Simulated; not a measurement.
# Optical response of a layer of NbTeN, part 2 of 2

A sheet has no bulk dielectric constant, so the results for NbTeN are given per area.

DFT, PBE, plane-wave PAW, default files, scalar-relativistic, independent-particle optical response without local fields.

So far: The starting structure; Relaxation.

### 3. Ground state and bands

The self-consistent density comes first; it also tells whether there is a gap, which decides the occupations and the need for a Drude term.

This step: DFT, PBE, plane-wave PAW, default files, scalar-relativistic, ground state.

The cell differs from the one that the last finished run ended in (c 35.308 → 20.730 Å).

File input.yaml:

```yaml
crystal:
  lattice:
    - [3.5735777235, 0.0, 0.0]
    - [0.0, 3.5735777235, 0.0]
    - [0.0, 0.0, 20.73]
  atoms:
    - { symbol: Te, position: [0.0, 0.0, 0.3617356687] }
    - { symbol: Te, position: [0.5, 0.5, 0.6382643313] }
    - { symbol: Nb, position: [0.5, 0.5, 0.4485099637] }
    - { symbol: Nb, position: [0.0, 0.0, 0.5514900363] }
    - { symbol: "N", position: [0.5, 0.0, 0.5] }
    - { symbol: "N", position: [0.0, 0.5, 0.5] }
kpoints:
  mp_grid: { grid: [8, 8, 1] }
  band_path:
    path: [[0.5, 0.5, 0.0], [0.0, 0.0, 0.0], [0.0, 0.5, 0.0], [0.5, 0.5, 0.0]]
    npoints: 20
scf:
  occupations: { method: fermi_dirac, width: 0.05 }
  n_extra_bands: 10
hamiltonian:
  xc: pbe
  pseudopotentials: { kind: paw }
output:
  forces: true
  stress: true
  populations: true
  write_bands: true
  write_density: true
  write_potential: true
  elf: true
  volumetric_format: npy
```

The run is started by

```console
$ dft run input.yaml --threads 4 --pin off --max-ram 8192MiB --backend cpu --events-out ev --progress --plain --runs-dir out
```

Numbers of over 12 decimals in the logs are rounded to 6 here.

The log of the run:

```text
[...]
Crystal: 6 atoms, lattice volume = 264.732 Å³
Basis set: ecut = 420 eV, 5137 PW (Γ), exchange–correlation on 48×48×288 points (8 copies of the dense FFT grid, shifted against one another)
Bands: 44, of which v1, the nominal top of the filled ones, is band 34 counted from 1 (33 counted from 0)
Symmetry: 16 space group operations
[...]
k-points: 15 of 64
[...]
SCF iter   1: F=—  HF=-23835.902376 eV  |F-HF|=—  |Δ(HF+E_count)|=         —  Δρ=4.91e-3  dr2=1.30e-1  ethr=1.77e-3  ⟨swp⟩=8.2  Hψ=2942  notcnv=0  defer=6
[...]
SCF iter   8: F=-23835.895521 eV  HF=-23835.895521 eV  |F-HF|=3.00e-8  |Δ(HF+E_count)|=   7.47e-8  Δρ=2.46e-6  dr2=2.18e-8  ethr=1.47e-10  ⟨swp⟩=18.3  Hψ=5317  notcnv=0
SCF 1 converged in 8 iterations: F = -23835.895521 eV  dr2 = 2.18e-8
[...]
NSCF: frozen V_eff on 61 k-points
WARN: The output density's exchange-correlation potential varies sharply where the density is thin. Do not read a vacuum level from v_tot or v_xc, or from such a field of the output density. On a cell that repeats whose density bears no net charge and no dipole along the vacuum's axis use v_es (v_loc + v_h of the components); under efield.dipole_correction with no amplitude use v_es + v_field, which holds any externa [...]
SCF converged after 8 iterations
Free energy (F): -23835.895521 eV
[...]
Internal energy: -23835.865750 eV  (E = F + TS)
E sigma→0 (E₀):  -23835.880636 eV
Entropy (-TS):   -0.029771 eV (-4.962 meV/atom)
Fermi energy:    2.460300 eV
[...]
--- Forces (eV/Å), atoms counted from 1 ---
  atom   1  Te     0.00000000     0.00000000    -0.00014276
  atom   2  Te     0.00000000     0.00000000     0.00014276
  atom   3  Nb     0.00000000     0.00000000     0.00301635
  atom   4  Nb     0.00000000     0.00000000    -0.00301635
  atom   5  N     -0.00000000     0.00000000    -0.00000000
  atom   6  N     -0.00000000     0.00000000     0.00000000
  max |Σ_I F_I| component: 3.83e-28 eV/Å
--- Stress (GPa, compression-positive) ---
       -0.002014       0.000000       0.000000
        0.000000      -0.002014       0.000000
        0.000000       0.000000      -0.003960
  P = ⅓ Tr σ = -0.0027 GPa (-0.027 kbar)
--- Band table (eV; the first three rows and the last of 15) ---
  k-point 0: bands = [... 30 lower, 2.2685, 2.2685, 2.3427, 2.7359, 2.9198, 2.9198, 3.6180, 4.1976, ... 6 higher]
  k-point 1: bands = [... 30 lower, 1.1509, 1.6805, 2.0944, 2.5700, 2.9789, 3.0627, 3.9508, 4.5097, ... 6 higher]
  k-point 2: bands = [... 30 lower, 0.9617, 1.0920, 1.8831, 2.6822, 3.0586, 3.3666, 4.5377, 4.6195, ... 6 higher]
  k-point 14: bands = [... 30 lower, -0.2957, -0.2957, 1.3146, 1.3146, 2.6996, 2.6996, 4.2932, 4.2932, ... 6 higher]
--- Löwdin populations: 6 sites ---
  site symbol       q [e]
     0     Te     16.1063
     1     Te     16.1063
     2     Nb     12.1903
     3     Nb     12.1903
     4      N      5.5713
     5      N      5.5713
  spilling = 0.003884 (of n_electrons = 68.000000)
```

Run time: 4.8 s. Hardware: 4 threads of Intel Xeon Platinum 8488C (Sapphire Rapids), shared host; peak memory 0.88 GiB.

This step gave:

* free energy: -23835.8955 eV
* Fermi energy: 2.460 eV
* electrons: 68
* symmetry operations: 16
* gap on the path: 0 eV

There are states at the Fermi level within the smearing, so the occupations stay smeared and the carriers get a Drude term.

The electronic bands at the labelled points (eV, zero at the Fermi level; # counts the bands kept):

```tsv
point	#11	#12	#13	#14	#15	#16	#17	#18
M	-2.76	-2.76	-1.15	-1.15	0.24	0.24	1.83	1.83
halfway	-2.24	-1.58	-1.48	-1.33	0.07	1.26	1.52	1.76
Γ	-0.19	-0.19	-0.12	0.28	0.46	0.46	1.16	1.74
halfway	-1.50	-1.37	-0.58	0.22	0.60	0.91	2.08	2.16
X	-2.13	-2.13	-0.37	-0.37	1.01	1.01	2.41	2.41
halfway	-2.23	-2.23	-1.52	-1.52	0.25	0.25	2.11	2.11
M	-2.76	-2.76	-1.15	-1.15	0.24	0.24	1.83	1.83
```

Valence density in the ca plane at fractional y = 0.000, with atoms of Te and Nb and N within 0.2 Å of it. It is the smooth field of the valence electrons, not physical close to the nuclei.

Ten steps, logarithmic in the rise over the least value, from '0' (0 e/Å³) to '9' (14 e/Å³), each cell a mean:
```
00000000000124799742101147776310000000000000
00000000000012466432111235664211000000000000
00000000000001233221123444322111100000000000
00000000000000111111135665311111100000000000
00000000000000111111135765311111100000000000
00000000000001122211124554321111100000000000
00000000000012344321112334443111000000000000
00000000000023578532111236775310000000000000
00000000000124799742100147776310000000000000
```
Atoms in or near the plane, at fractional coordinates: Te at (0.36, 0.00), Nb at (0.55, 0.00), N at (0.50, 0.50).

ELF in the ca plane at fractional y = 0.000, with atoms of Te and Nb and N within 0.2 Å of it. It is the smooth field of the valence electrons, not physical close to the nuclei.

Values, 5 rows by 16 columns, each cell a mean:
```
0.15 0.67 0.61 0.21 0.46 0.13 0.41 0.63 0.19 0.08 0.01 0.00 0.00 0.00 0.00 0.00
0.03 0.26 0.53 0.50 0.38 0.51 0.65 0.23 0.18 0.13 0.03 0.00 0.00 0.00 0.00 0.00
0.00 0.04 0.17 0.30 0.22 0.61 0.54 0.30 0.21 0.14 0.04 0.01 0.00 0.00 0.00 0.00
0.05 0.40 0.63 0.49 0.44 0.40 0.57 0.32 0.17 0.12 0.03 0.00 0.00 0.00 0.00 0.00
0.18 0.71 0.57 0.14 0.45 0.08 0.44 0.58 0.20 0.07 0.01 0.00 0.00 0.00 0.00 0.00
```
Atoms in or near the plane, at fractional coordinates: Te at (0.36, 0.00), Nb at (0.55, 0.00), N at (0.50, 0.50).

### 4. Spectrum

The spectrum is a sum over vertical transitions between filled and empty bands at the fixed density, so many empty bands are needed.

This step: DFT, PBE, plane-wave PAW, default files, scalar-relativistic, independent-particle optical response without local fields.

input.yaml, the sections that differ from step 3:

```yaml
kpoints:
  mp_grid: { grid: [10, 10, 1] }
scf:
  occupations: { method: fermi_dirac, width: 0.1 }
output:
  optics:
    e_range: [0, 12]
    de: 0.05
    sigma: 0.05
    drude_damping: 0.05
    nscf_kmesh: { grid: [14, 14, 1] }
    bands: { spectra_wanted_up_to: 12 }
# crystal, hamiltonian: as in step 3
```

The log of the run:

```text
[...]
Crystal: 6 atoms, lattice volume = 264.732 Å³
Basis set: ecut = 420 eV, 5137 PW (Γ)
Bands: 41, of which v1, the nominal top of the filled ones, is band 34 counted from 1 (33 counted from 0)
Symmetry: 16 space group operations
[...]
k-points: 21 of 100
[...]
SCF iter   1: F=—  HF=-23835.919474 eV  |F-HF|=—  |Δ(HF+E_count)|=         —  Δρ=4.83e-3  dr2=1.23e-1  ethr=1.77e-3  ⟨swp⟩=8.5  Hψ=3835  notcnv=0
[...]
SCF iter  10: F=-23835.919928 eV  HF=-23835.919928 eV  |F-HF|=8.00e-11  |Δ(HF+E_count)|=  6.91e-10  Δρ=5.11e-8  dr2=7.65e-12  ethr=1.00e-12  ⟨swp⟩=5.0  Hψ=2591  notcnv=0
SCF 1 converged in 10 iterations: F = -23835.919928 eV  dr2 = 7.65e-12
[...]
WARN: output.optics: on 2 of the rows wanted, those up to 12.000 eV, the energy-loss function is not bounded in the bands left out, and is left empty along some axis. In full: what the bands over the 95 summed would add to eps1, eps2 and the energy-loss function is held between a lower and an upper bound (9 Lanczos steps). eps1, eps2 and their loss function (loss_summed_bands) are given on every row as the summed ban [...]
SCF converged after 10 iterations
Free energy (F): -23835.919928 eV
[...]
Internal energy: -23835.806365 eV  (E = F + TS)
E sigma→0 (E₀):  -23835.863146 eV
Entropy (-TS):   -0.113563 eV (-18.927 meV/atom)
Fermi energy:    2.440431 eV
[...]
--- Band table (eV; the first three rows and the last of 21) ---
  k-point 0: bands = [... 30 lower, 2.2633, 2.2633, 2.3575, 2.7497, 2.9143, 2.9143, 3.6332, 4.2059, ... 3 higher]
  k-point 1: bands = [... 30 lower, 1.4451, 1.9810, 2.1435, 2.5169, 2.9496, 3.0592, 3.8545, 4.4441, ... 3 higher]
  k-point 2: bands = [... 30 lower, 0.8858, 1.0851, 1.9507, 2.7125, 3.0846, 3.1468, 4.3464, 4.6704, ... 3 higher]
  k-point 20: bands = [... 30 lower, -0.2858, -0.2858, 1.3141, 1.3141, 2.7109, 2.7109, 4.3012, 4.3012, ... 3 higher]
```

Elapsed: 39 s, on 4 threads; peak memory 1.7 GiB.

Read-outs, printed or worked out from the files:

* strongest absorbance peak: 3.188 eV
* peak absorbance: 26.30 %
* bands summed: 95
* spectra valid up to: 19.17 eV
* program's estimate of the k-sum error in Im epsilon: 0.31 %
* electrons in the f-sum: 42.20

The absorbance of the free sheet, E ∥ x or y has structure finer than the step of the table below, so its rows give means over 0.25 eV, whole bins alone (the curve runs from 0.3 to 12 eV). Peaks (eV: height): 0.500: 7.95, 2.550: 22.5, 3.200: 26.2, 4.350: 21.1, 5.350: 18.2, 7.300: 17.6, 8.100: 21.4.

The absorbance of the free sheet, E ∥ x or y by photon energy; means over each step:

```tsv
photon energy (eV)	absorbance of the free sheet, E ∥ x or y (%)
0.50	7.08
0.75	5.09
1.00	4.70
1.25	8.68
1.50	8.48
1.75	9.13
2.00	13.1
2.25	16.5
2.50	20.6
2.75	20.5
3.00	23.7
3.25	22.3
3.50	17.0
3.75	16.7
4.00	19.0
4.25	20.4
4.50	17.9
4.75	16.8
5.00	15.5
5.25	17.1
5.50	13.8
5.75	12.9
6.00	13.8
6.25	12.6
6.50	14.3
6.75	15.0
7.00	14.1
7.25	16.4
7.50	14.8
7.75	19.2
8.00	20.6
8.25	20.2
8.50	19.5
8.75	16.7
9.00	14.7
9.25	13.8
9.50	12.6
9.75	11.1
10.00	10.3
10.25	9.27
10.50	8.21
10.75	7.53
11.00	6.04
11.25	5.51
11.50	5.33
11.75	5.77
```

The Im polarisability per area, E ∥ x or y has structure finer than the step of the table below, so its rows give means over 0.25 eV, whole bins alone (the curve runs from 0.3 to 12 eV). Peaks (eV: height): 1.300: 13.8, 2.550: 18.3, 3.200: 18.0.

Table of Im polarisability per area, E ∥ x or y by photon energy; means over each step:

photon energy (eV), Im polarisability per area, E ∥ x or y (Å) and a bar:
```
     0.50       24.4 ##############################
     0.75       11.5 ##############
     1.00        7.8 #########
     1.25       11.9 ##############
     1.50        9.8 ###########
     1.75        9.0 ##########
     2.00       11.9 ##############
     2.25       14.0 #################
     2.50       16.7 ####################
     2.75       15.0 ##################
     3.00       16.7 ####################
     3.25       14.4 #################
     3.50        9.3 ###########
     3.75        8.5 ##########
     4.00        9.4 ###########
     4.25        9.6 ###########
     4.50        7.8 #########
     4.75        6.7 ########
     5.00        5.8 ######
     5.25        6.3 #######
     5.50        4.6 #####
     5.75        4.1 ####
     6.00        4.2 ####
     6.25        3.7 ####
     6.50        4.1 ####
     6.75        4.1 ####
     7.00        3.7 ####
     7.25        4.3 ####
     7.50        3.7 ####
     7.75        4.9 #####
     8.00        5.2 ######
     8.25        4.9 #####
     8.50        4.6 #####
     8.75        3.7 ####
     9.00        3.1 ###
     9.25        2.8 ###
     9.50        2.4 ##
     9.75        2.0 ##
    10.00        1.8 #
    10.25        1.6 #
    10.50        1.4 #
    10.75        1.2 #
    11.00        0.9 
    11.25        0.8 
    11.50        0.8 
    11.75        0.8
```

The Re polarisability per area, E ∥ x or y by photon energy:

```tsv
photon energy (eV)	Re polarisability per area, E ∥ x or y (Å)
0.50	-19.3
0.75	-6.60
1.00	3.60
1.25	8.79
1.50	5.04
1.75	8.80
2.00	10.3
2.25	8.85
2.50	7.12
2.75	4.53
3.00	0.664
3.25	-6.31
3.50	-2.34
3.75	-1.71
4.00	-1.08
4.25	-1.79
4.50	-3.48
4.75	-2.74
5.00	-2.79
5.25	-2.12
5.50	-3.59
5.75	-1.75
6.00	-1.91
6.25	-1.53
6.50	-0.710
6.75	-1.75
7.00	-1.43
7.25	-0.624
7.50	-1.05
7.75	-0.995
8.00	-1.45
8.25	-2.18
8.50	-2.71
8.75	-3.23
9.00	-3.26
9.25	-3.00
9.50	-3.24
9.75	-2.90
10.00	-2.89
10.25	-2.70
10.50	-2.61
10.75	-2.54
11.00	-2.32
11.25	-2.12
11.50	-1.84
11.75	-1.73
12.00	-1.61
```

### 5. Outcome

```
gap on the path           : 0 eV
strongest absorbance peak : 3.19 eV
peak absorbance           : 26.3 %
```

At this level (PBE, independent particles) the NbTeN sheet is metallic or nearly so and absorbs 16.2 % of green light at normal incidence. In the base run the highest peak of the absorbance, the carriers’ rise at the lowest energies apart, is 26.3 % of normally incident light, at 3.19 eV (E ∥ x, up to 12 eV). The carriers' damping of 0.05 eV is typed, not computed; it shapes the response at the lowest energies. Spin-orbit coupling is left out although heavy atoms are present. In the base run the cell is 20.7 Å high, and the in-plane polarisability is (ε − 1) times that height over 4π; a run in another cell uses its own height. The Fermi-Dirac width of 0.1 eV acts as an electron temperature of 1200 K in the carriers' term.

[Logs are printed without paths, hosts, clocks, repeated set-up lines and the standing remarks that a program may print on its own settings, such as how far it seeks lower states.]

[Hosts, paths, dates, database ids (printed as entryN), source tags and the programs' standing remarks are cut or masked in the printed files.]
